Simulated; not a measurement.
The Im polarisability per area against photon energy computed for SrSn2N2 (model structure).

Level of theory: DFT, PBE, plane-wave PAW, default files, with spin-orbit coupling, independent-particle optical response without local fields. Settings: response mesh 12×12×1, line width 0.15 eV, cutoff 420 eV, fixed occupations, spin orbit on, geometry relaxed. Values taken over the cell's volume include its vacuum. The program's warnings: optics gap not shown off mesh. Excitons and phonon-assisted transitions are missing, and so are local fields; PBE gaps are as a rule too small, which pulls the onset down and the polarisability up.

The Im polarisability per area, E ∥ x or y has structure finer than the step of the table below, so its rows give means over 0.5 eV, whole bins alone (the curve runs from 0 to 15 eV). Peaks (eV: height): 2.80: 18.2, 4.15: 14.2.

The Im polarisability per area, E ∥ x or y by photon energy; means over each step:

photon energy (eV), Im polarisability per area, E ∥ x or y (Å) and a bar:
```
      1.0        0.0 
      1.5        0.1 
      2.0        1.9 #####
      2.5        8.1 ####################
      3.0       12.1 ##############################
      3.5        8.2 ####################
      4.0       11.6 #############################
      4.5        9.8 ########################
      5.0        8.9 ######################
      5.5        5.1 #############
      6.0        3.9 ##########
      6.5        4.7 ############
      7.0        4.4 ###########
      7.5        2.7 #######
      8.0        2.0 #####
      8.5        1.9 #####
      9.0        1.8 #####
      9.5        1.5 ####
     10.0        0.9 ##
     10.5        0.8 ##
     11.0        0.7 ##
     11.5        0.8 ##
     12.0        0.7 ##
     12.5        0.6 #
     13.0        0.5 #
     13.5        0.5 #
     14.0        0.5 #
     14.5        0.6 #
```

Q: What does this show?

Light drives vertical transitions, so the absorption sets in only above the least direct gap, 1.78 eV, apart from the broadening. The most distinct maxima of the Im polarisability per area, E ∥ x or y lie at 2.80 and 4.15 eV, the highest at 2.8 eV. It passes 3 % of its top at 1.75 eV.

The run (SCF and optical response, PBE, spin-orbit, SrSn2N2, 5 atoms, k-mesh 9×9×1, cutoff 420 eV, dense mesh 12×12×1) took 4.6 min on 4 threads of Arm Neoverse V2, shared host.

[Logs are printed without paths, hosts, clocks, repeated set-up lines and the standing remarks that a program may print on its own settings, such as how far it seeks lower states.]

[Hosts, paths, dates, database ids (printed as entryN), source tags and the programs' standing remarks are cut or masked in the printed files.]
